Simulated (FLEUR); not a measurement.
# Magnetic state of Li2CuO2 from several starts, part 2 of 2

Aim: find out whether Li2CuO2 carries moments, and which collinear order costs least.

FLEUR MaX-R8.1; PBE with U = 6 eV on Cu d; all-electron FLAPW, Dirac cores, scalar-relativistic bands.

So far, largest spin moment in the muffin-tin sphere (μB): step 2 (run 1 (ferro +)) 0.702; step 3 (start 2: antiferro q=(1/2,1/2,1/2) +-) 0.699.

## 5. Order 4, typed as antiferro q=(0,1/2,1/2) +-

An opposed order shows whether neighbours prefer unlike signs.

The cell is doubled to 10 atoms to hold this order. The mesh is halved along the doubled vector, so that both cells sample the same points.

Contents of inp.xml:

```
<?xml version="1.0" encoding="UTF-8" standalone="no"?>
<fleurInput fleurInputVersion="0.39">
   <comment>
      Li2CuO2
   </comment>
   <calculationSetup>
      <cutoffs Kmax="4.4" Gmax="13.2" GmaxXC="13.2" numbands="0"/>
      <scfLoop itmax="120" minDistance="0.0001" maxIterBroyd="15" imix="Anderson" alpha="0.05" precondParam="0.0" spinf="2.0" sdNocoIR="T"/>
      <coreElectrons ctail="T" frcor="F" kcrel="0" coretail_lmax="0"/>
      <xcFunctional name="pbe" relativisticCorrections="F"/>
      <magnetism jspins="2"/>
      <soc l_soc="F" theta="0.0" phi="0.0" spav="F"/>
      <expertModes spex="0" secvar="F"/>
      <geometryOptimization l_f="F" forcealpha="1.0" forcemix="BFGS" epsdisp="0.00001" epsforce="0.00001"/>
      <ldaU l_linMix="F" mixParam="0.05" spinf="1.0"/>
   </calculationSetup>
   <cell>
      <bzIntegration valenceElectrons="50.0" mode="hist" fermiSmearingEnergy="0.00183747">
         <kPointListSelection listName="default-1"/>
         <xi:include xmlns:xi="http://www.w3.org/2001/XInclude" href="kpts.xml"> </xi:include>
      </bzIntegration>
      <xi:include xmlns:xi="http://www.w3.org/2001/XInclude" href="sym.xml"> </xi:include>
      <bulkLattice scale="1.0">
         <bravaisMatrix>
            <row-1>   -2.7025162280517057     3.4529737152834805     8.8603588804120186</row-1>
            <row-2>    5.4050324561034113    -6.9059474305669610    17.7207177608240372</row-2>
            <row-3>    5.4050324561034113     0.0000000000000000     0.0000000000000000</row-3>
         </bravaisMatrix>
      </bulkLattice>
   </cell>
   <atomSpecies>
      <species name="Lithium (Li)" element="Li" atomicNumber="3">
         <mtSphere radius="1.79" gridPoints="593" logIncrement="0.016"/>
         <atomicCutoffs lmax="6" lnonsphr="4"/>
         <electronConfig flipSpins="F">
            <coreConfig>(1s1/2)</coreConfig>
            <valenceConfig>(2s1/2)</valenceConfig>
            <stateOccupation state="(2s1/2)" spinUp="0.500000" spinDown="0.500000"/>
         </electronConfig>
         <energyParameters s="2" p="2" d="3" f="4"/>
      </species>
      <species name="Copper (Cu1.000" element="Cu" atomicNumber="29">
         <mtSphere radius="1.81" gridPoints="599" logIncrement="0.02"/>
         <atomicCutoffs lmax="8" lnonsphr="6"/>
         <electronConfig flipSpins="F">
            <coreConfig>(1s1/2) (2s1/2) (2p1/2) (2p3/2) (3s1/2) (3p1/2) (3p3/2)</coreConfig>
            <valenceConfig>(4s1/2) (3d3/2) (3d5/2)</valenceConfig>
            <stateOccupation state="(4s1/2)" spinUp="1.0" spinDown="0.0"/>
         </electronConfig>
         <energyParameters s="4" p="4" d="3" f="4"/>
         <ldaU l="2" U="6.0" J="0.0" l_amf="F"/>
      </species>
      <species name="Copper (Cu-1.000" element="Cu" atomicNumber="29">
         <mtSphere radius="1.81" gridPoints="599" logIncrement="0.02"/>
         <atomicCutoffs lmax="8" lnonsphr="6"/>
         <electronConfig flipSpins="F">
            <coreConfig>(1s1/2) (2s1/2) (2p1/2) (2p3/2) (3s1/2) (3p1/2) (3p3/2)</coreConfig>
            <valenceConfig>(4s1/2) (3d3/2) (3d5/2)</valenceConfig>
            <stateOccupation state="(4s1/2)" spinUp="0.0" spinDown="1.0"/>
         </electronConfig>
         <energyParameters s="4" p="4" d="3" f="4"/>
         <ldaU l="2" U="6.0" J="0.0" l_amf="F"/>
      </species>
      <species name="Oxygen (O)" element="O" atomicNumber="8">
         <mtSphere radius="1.79" gridPoints="593" logIncrement="0.018"/>
         <atomicCutoffs lmax="6" lnonsphr="4"/>
         <electronConfig flipSpins="F">
            <coreConfig>(1s1/2)</coreConfig>
            <valenceConfig>(2s1/2) (2p1/2) (2p3/2)</valenceConfig>
            <stateOccupation state="(2p1/2)" spinUp="0.666667" spinDown="0.666667"/>
            <stateOccupation state="(2p3/2)" spinUp="1.333333" spinDown="1.333333"/>
         </electronConfig>
         <energyParameters s="2" p="2" d="3" f="4"/>
      </species>
   </atomSpecies>
   <atomGroups>
      <atomGroup species="Lithium (Li)">
         <relPos label="                   1">-.2131000000 -.3565500000 1.000/2.000</relPos>
         <relPos label="                   4">.2131000000 .3565500000 1.000/2.000</relPos>
         <force calculate="T" relaxXYZ="TTT"/>
      </atomGroup>
      <atomGroup species="Lithium (Li)">
         <relPos label="                   2">-.2131000000 .1434500000 1.000/2.000</relPos>
         <relPos label="                   3">.2131000000 -.1434500000 1.000/2.000</relPos>
         <force calculate="T" relaxXYZ="TTT"/>
      </atomGroup>
      <atomGroup species="Copper (Cu1.000">
         <relPos label="                   5">1.000/2.000 1.000/2.000 1.000/2.000</relPos>
         <force calculate="T" relaxXYZ="TTT"/>
      </atomGroup>
      <atomGroup species="Copper (Cu-1.000">
         <relPos label="                   6">1.000/2.000 .0000000000 1.000/2.000</relPos>
         <force calculate="T" relaxXYZ="TTT"/>
      </atomGroup>
      <atomGroup species="Oxygen (O)">
         <relPos label="                   7">.3577000000 -.0711500000 .0000000000</relPos>
         <relPos label="                   9">-.3577000000 .0711500000 .0000000000</relPos>
         <force calculate="T" relaxXYZ="TTT"/>
      </atomGroup>
      <atomGroup species="Oxygen (O)">
         <relPos label="                   8">.3577000000 .4288500000 .0000000000</relPos>
         <relPos label="                  10">-.3577000000 -.4288500000 .0000000000</relPos>
         <force calculate="T" relaxXYZ="TTT"/>
      </atomGroup>
   </atomGroups>
   <output dos="F" band="F" slice="F">
      <bandDOS minEnergy="-.5*Htr" maxEnergy="0.5*Htr" sigma="0.015" storeEVData="T"/>
      <plotting iplot="0" polar="F">
         <plot TwoD="T" vec1="  1.0  0.0  0.0" vec2="  0.0  1.0  0.0" vec3="  0.0  0.0  1.0" zero="  0.0  0.0  0.0" file="plot"/>
      </plotting>
      <moessbauerParams electricFieldGradient="F" isomerShift="F" coreHyperfine="F" valenceHyperfine="F"/>
   </output>
</fleurInput>
```

Contents of crystal.txt:

```
Li2CuO2
&input film=F cartesian=F /
-1.43011000000  1.82723500000  4.68870000000
2.86022000000  -3.65447000000  9.37740000000
2.86022000000  0.00000000000  0.00000000000
1.8897261246
1.0 1.0 1.0

10
3 0.78690000000  0.89345000000  0.50000000000
3 0.78690000000  0.39345000000  0.50000000000
3 0.21310000000  0.10655000000  0.50000000000
3 0.21310000000  0.60655000000  0.50000000000
29 0.50000000000  0.75000000000  0.50000000000 : 1.000
29 0.50000000000  0.25000000000  0.50000000000 : -1.000
8 0.35770000000  0.17885000000  0.00000000000
8 0.35770000000  0.67885000000  0.00000000000
8 0.64230000000  0.32115000000  0.00000000000
8 0.64230000000  0.82115000000  0.00000000000

&kpt div1=10 div2=5 div3=10 gamma=T /
```

Launch:

```bash
$ OMP_NUM_THREADS=1 inpgen -f crystal.txt > inpgen.log  # inp.xml is then edited as shown
$ OMP_NUM_THREADS=1 mpirun -n 4 fleur_MPI > fleur.log
```

Elapsed: 24 min, on 4 MPI ranks of Arm Neoverse V1, shared host; peak memory 0.78 GiB; 1.6 h of CPU time.

This step gave:

* free energy: -99081.2337 eV
* program's band gap on this mesh (in a metal only a level spacing): 2.017 eV
* magnetization: 0 μB
* final state: antiferromagnetic
* largest moment: 0.7013 μB

It lies 1.63 meV a seeded atom under the first start, and its largest moment is 0.701 μB against 0.702 μB.

## 6. Start 5: antiferro q=(0,0,1/2) +-

This order needs a doubled cell of 10 atoms. The mesh is halved along the doubled vector, so that both cells sample the same points. The k list default-1 (kpts.xml, not shown) is a Γ-centred 10×10×5 mesh.

inp.xml, as its differences from that of step 5:

```diff
@@ -25,4 +25,4 @@
             <row-1>   -2.7025162280517057     3.4529737152834805     8.8603588804120186</row-1>
-            <row-2>    5.4050324561034113    -6.9059474305669610    17.7207177608240372</row-2>
-            <row-3>    5.4050324561034113     0.0000000000000000     0.0000000000000000</row-3>
+            <row-2>    2.7025162280517057    -3.4529737152834805     8.8603588804120186</row-2>
+            <row-3>    5.4050324561034113     6.9059474305669610   -17.7207177608240372</row-3>
          </bravaisMatrix>
@@ -77,4 +77,4 @@
       <atomGroup species="Lithium (Li)">
-         <relPos label="                   1">-.2131000000 -.3565500000 1.000/2.000</relPos>
-         <relPos label="                   4">.2131000000 .3565500000 1.000/2.000</relPos>
+         <relPos label="                   1">-.2131000000 .2869000000 .0000000000</relPos>
+         <relPos label="                   3">.2131000000 -.2869000000 .0000000000</relPos>
          <force calculate="T" relaxXYZ="TTT"/>
@@ -82,4 +82,4 @@
       <atomGroup species="Lithium (Li)">
-         <relPos label="                   2">-.2131000000 .1434500000 1.000/2.000</relPos>
-         <relPos label="                   3">.2131000000 -.1434500000 1.000/2.000</relPos>
+         <relPos label="                   2">-.2131000000 .2869000000 1.000/2.000</relPos>
+         <relPos label="                   4">.2131000000 -.2869000000 1.000/2.000</relPos>
          <force calculate="T" relaxXYZ="TTT"/>
@@ -87,3 +87,3 @@
       <atomGroup species="Copper (Cu1.000">
-         <relPos label="                   5">1.000/2.000 1.000/2.000 1.000/2.000</relPos>
+         <relPos label="                   5">1.000/2.000 .0000000000 .0000000000</relPos>
          <force calculate="T" relaxXYZ="TTT"/>
@@ -95,4 +95,4 @@
       <atomGroup species="Oxygen (O)">
-         <relPos label="                   7">.3577000000 -.0711500000 .0000000000</relPos>
-         <relPos label="                   9">-.3577000000 .0711500000 .0000000000</relPos>
+         <relPos label="                   7">.3577000000 .3577000000 -1.000/4.000</relPos>
+         <relPos label="                  10">-.3577000000 -.3577000000 1.000/4.000</relPos>
          <force calculate="T" relaxXYZ="TTT"/>
@@ -100,4 +100,4 @@
       <atomGroup species="Oxygen (O)">
-         <relPos label="                   8">.3577000000 .4288500000 .0000000000</relPos>
-         <relPos label="                  10">-.3577000000 -.4288500000 .0000000000</relPos>
+         <relPos label="                   8">.3577000000 .3577000000 1.000/4.000</relPos>
+         <relPos label="                   9">-.3577000000 -.3577000000 -1.000/4.000</relPos>
          <force calculate="T" relaxXYZ="TTT"/>
```

Contents of crystal.txt:

```
Li2CuO2
&input film=F cartesian=F /
-1.43011000000  1.82723500000  4.68870000000
1.43011000000  -1.82723500000  4.68870000000
2.86022000000  3.65447000000  -9.37740000000
1.8897261246
1.0 1.0 1.0

10
3 0.78690000000  0.28690000000  0.25000000000
3 0.78690000000  0.28690000000  0.75000000000
3 0.21310000000  0.71310000000  0.25000000000
3 0.21310000000  0.71310000000  0.75000000000
29 0.50000000000  0.00000000000  0.25000000000 : 1.000
29 0.50000000000  0.00000000000  0.75000000000 : -1.000
8 0.35770000000  0.35770000000  0.00000000000
8 0.35770000000  0.35770000000  0.50000000000
8 0.64230000000  0.64230000000  0.00000000000
8 0.64230000000  0.64230000000  0.50000000000

&kpt div1=10 div2=10 div3=5 gamma=T /
```

Run time: 34 min. Hardware: 4 MPI ranks; peak memory 0.79 GiB.

The run was cut off at its time limit.

After 28 cycles the density distance stands at 1.3e-4 me/bohr³, still falling.

## 7. Order 6, typed as no spin polarisation

A spinless run shows what the cell costs with no moments; under a U that can hold a penalty on part-filled orbitals beside the lost exchange.

The k list default-1 (kpts.xml, not shown) is a Γ-centred 10×10×10 mesh.

Contents of inp.xml:

```
<?xml version="1.0" encoding="UTF-8" standalone="no"?>
<fleurInput fleurInputVersion="0.39">
   <comment>
      Li2CuO2
   </comment>
   <calculationSetup>
      <cutoffs Kmax="4.4" Gmax="13.2" GmaxXC="13.2" numbands="0"/>
      <scfLoop itmax="120" minDistance="0.0001" maxIterBroyd="15" imix="Anderson" alpha="0.05" precondParam="0.0" spinf="2.0" sdNocoIR="T"/>
      <coreElectrons ctail="T" frcor="F" kcrel="0" coretail_lmax="0"/>
      <xcFunctional name="pbe" relativisticCorrections="F"/>
      <magnetism jspins="1"/>
      <soc l_soc="F" theta="0.0" phi="0.0" spav="F"/>
      <expertModes spex="0" secvar="F"/>
      <geometryOptimization l_f="F" forcealpha="1.0" forcemix="BFGS" epsdisp="0.00001" epsforce="0.00001"/>
      <ldaU l_linMix="F" mixParam="0.05" spinf="1.0"/>
   </calculationSetup>
   <cell>
      <bzIntegration valenceElectrons="25.0" mode="hist" fermiSmearingEnergy="0.00183747">
         <kPointListSelection listName="default-1"/>
         <xi:include xmlns:xi="http://www.w3.org/2001/XInclude" href="kpts.xml"> </xi:include>
      </bzIntegration>
      <xi:include xmlns:xi="http://www.w3.org/2001/XInclude" href="sym.xml"> </xi:include>
      <bulkLattice scale="1.0">
         <bravaisMatrix>
            <row-1>   -2.7025162280517057     3.4529737152834805     8.8603588804120186</row-1>
            <row-2>    2.7025162280517057    -3.4529737152834805     8.8603588804120186</row-2>
            <row-3>    2.7025162280517057     3.4529737152834805    -8.8603588804120186</row-3>
         </bravaisMatrix>
      </bulkLattice>
   </cell>
   <atomSpecies>
      <species name="Lithium (Li)" element="Li" atomicNumber="3">
         <mtSphere radius="1.79" gridPoints="593" logIncrement="0.016"/>
         <atomicCutoffs lmax="6" lnonsphr="4"/>
         <electronConfig flipSpins="F">
            <coreConfig>(1s1/2)</coreConfig>
            <valenceConfig>(2s1/2)</valenceConfig>
            <stateOccupation state="(2s1/2)" spinUp="0.500000" spinDown="0.500000"/>
         </electronConfig>
         <energyParameters s="2" p="2" d="3" f="4"/>
      </species>
      <species name="Copper (Cu)" element="Cu" atomicNumber="29">
         <mtSphere radius="1.81" gridPoints="599" logIncrement="0.02"/>
         <atomicCutoffs lmax="8" lnonsphr="6"/>
         <electronConfig flipSpins="F">
            <coreConfig>(1s1/2) (2s1/2) (2p1/2) (2p3/2) (3s1/2) (3p1/2) (3p3/2)</coreConfig>
            <valenceConfig>(4s1/2) (3d3/2) (3d5/2)</valenceConfig>
            <stateOccupation state="(4s1/2)" spinUp="0.500000" spinDown="0.500000"/>
         </electronConfig>
         <energyParameters s="4" p="4" d="3" f="4"/>
         <ldaU l="2" U="6.0" J="0.0" l_amf="F"/>
      </species>
      <species name="Oxygen (O)" element="O" atomicNumber="8">
         <mtSphere radius="1.79" gridPoints="593" logIncrement="0.018"/>
         <atomicCutoffs lmax="6" lnonsphr="4"/>
         <electronConfig flipSpins="F">
            <coreConfig>(1s1/2)</coreConfig>
            <valenceConfig>(2s1/2) (2p1/2) (2p3/2)</valenceConfig>
            <stateOccupation state="(2p1/2)" spinUp="0.666667" spinDown="0.666667"/>
            <stateOccupation state="(2p3/2)" spinUp="1.333333" spinDown="1.333333"/>
         </electronConfig>
         <energyParameters s="2" p="2" d="3" f="4"/>
      </species>
   </atomSpecies>
   <atomGroups>
      <atomGroup species="Lithium (Li)">
         <relPos label="                   1">-.2131000000 .2869000000 1.000/2.000</relPos>
         <relPos label="                   2">.2131000000 -.2869000000 1.000/2.000</relPos>
         <force calculate="T" relaxXYZ="TTT"/>
      </atomGroup>
      <atomGroup species="Copper (Cu)">
         <relPos label="                   3">1.000/2.000 .0000000000 1.000/2.000</relPos>
         <force calculate="T" relaxXYZ="TTT"/>
      </atomGroup>
      <atomGroup species="Oxygen (O)">
         <relPos label="                   4">.3577000000 .3577000000 .0000000000</relPos>
         <relPos label="                   5">-.3577000000 -.3577000000 .0000000000</relPos>
         <force calculate="T" relaxXYZ="TTT"/>
      </atomGroup>
   </atomGroups>
   <output dos="F" band="F" slice="F">
      <bandDOS minEnergy="-.5*Htr" maxEnergy="0.5*Htr" sigma="0.015" storeEVData="T"/>
      <plotting iplot="0" polar="F">
         <plot TwoD="T" vec1="  1.0  0.0  0.0" vec2="  0.0  1.0  0.0" vec3="  0.0  0.0  1.0" zero="  0.0  0.0  0.0" file="plot"/>
      </plotting>
      <moessbauerParams electricFieldGradient="F" isomerShift="F" coreHyperfine="F" valenceHyperfine="F"/>
   </output>
</fleurInput>
```

Contents of crystal.txt:

```
Li2CuO2
&input film=F cartesian=F /
-1.43011000000  1.82723500000  4.68870000000
1.43011000000  -1.82723500000  4.68870000000
1.43011000000  1.82723500000  -4.68870000000
1.8897261246
1.0 1.0 1.0

5
3 0.78690000000  0.28690000000  0.50000000000
3 0.21310000000  0.71310000000  0.50000000000
29 0.50000000000  0.00000000000  0.50000000000
8 0.35770000000  0.35770000000  0.00000000000
8 0.64230000000  0.64230000000  0.00000000000

&kpt div1=10 div2=10 div3=10 gamma=T /
```

Wall time 84 s (4 MPI ranks); peak memory 0.24 GiB; 5.6 min of CPU time.

Numbers from this step:

```
free energy                                                       : -49539.9123 eV
program's band gap on this mesh (in a metal only a level spacing) : 0.008988 eV
final state                                                       : non-magnetic (no spin polarisation)
```

It lies 703 meV a seeded atom over the first start.

## 8. The states side by side

Free energies are divided by the number of seeded atoms, so that cells of unlike size compare. Wavevectors q in the names are fractions of the primitive cell's reciprocal vectors.

Orders:

| start | final state | typed order kept | energy over the lowest (meV a seeded atom) | largest sphere moment (μB) | net moment (μB a primitive cell) | mesh matched | CPU time (s) |
| --- | --- | --- | --- | --- | --- | --- | --- |
| ferro + | ferromagnetic | yes | 2.357 | 0.7019 | 1 | yes | 657.9 |
| antiferro q=(1/2,1/2,1/2) +- | antiferromagnetic | yes | 0 | 0.6993 | 0 | yes | 6459 |
| antiferro q=(0,1/2,1/2) +- | antiferromagnetic | yes | 0.7271 | 0.7013 | 0 | yes | 5723 |
| no spin polarisation | non-magnetic | - | 705.3 | 0 | 0 | yes | 337.4 |

## 9. What came out

* lowest state found: antiferromagnetic (typed antiferro q=(1/2,1/2,1/2) +-)
* largest site spin moment: 0.699 μB
* next finished state: antiferromagnetic, 0.727 meV a seeded atom higher
* spinless run over the lowest (under a U no clean measure of the moments): 705 meV a seeded atom

The lowest state found is antiferromagnetic, reached from the start antiferro q=(1/2,1/2,1/2) +-, with moments up to 0.699 μB. The two lowest states lie so close that the mesh, the functional or spin–orbit coupling could swap them. 2 starts gave no converged result and are missing from the ranking; a lower order may hide there. Under a U a spinless run can be left with part-filled orbitals, which the U penalises, or fall into a low-spin state, so its energy is no clean measure of what the moments gain. This is the lowest of 4 finished starts, no proof of the ground state. Computed site moments are spin alone, inside the muffin-tin sphere; measured ones also hold the orbital part and what lies outside the sphere, and fluctuations can lower them. Core electrons leak out of the spheres (0.12 e), which costs some accuracy.

Comparison with the measured values:

| quantity | measured | PBE with U = 6 eV on Cu d |
| --- | --- | --- |
| moment (Cu) (μB) | 0.96 | 0.70 (-27.2 %) |

Measured values from arxiv:2303.15639 (2023).

Verdict: The moment is off by -27.2 %. No cell relaxation is part of this session.

[Logs and program files are shortened in this print: banners, set-up blocks, solver, clock and traceback lines can be left out without a mark of their own.]

[Logs are printed without paths, hosts, clocks, repeated set-up lines and the standing remarks that a program may print on its own settings, such as how far it seeks lower states.]

[Hosts, paths, dates, database ids (printed as entryN), source tags and the programs' standing remarks are cut or masked in the printed files.]

[Where a cell is said to come from a database of computed structures, the database is the Materials Project.]
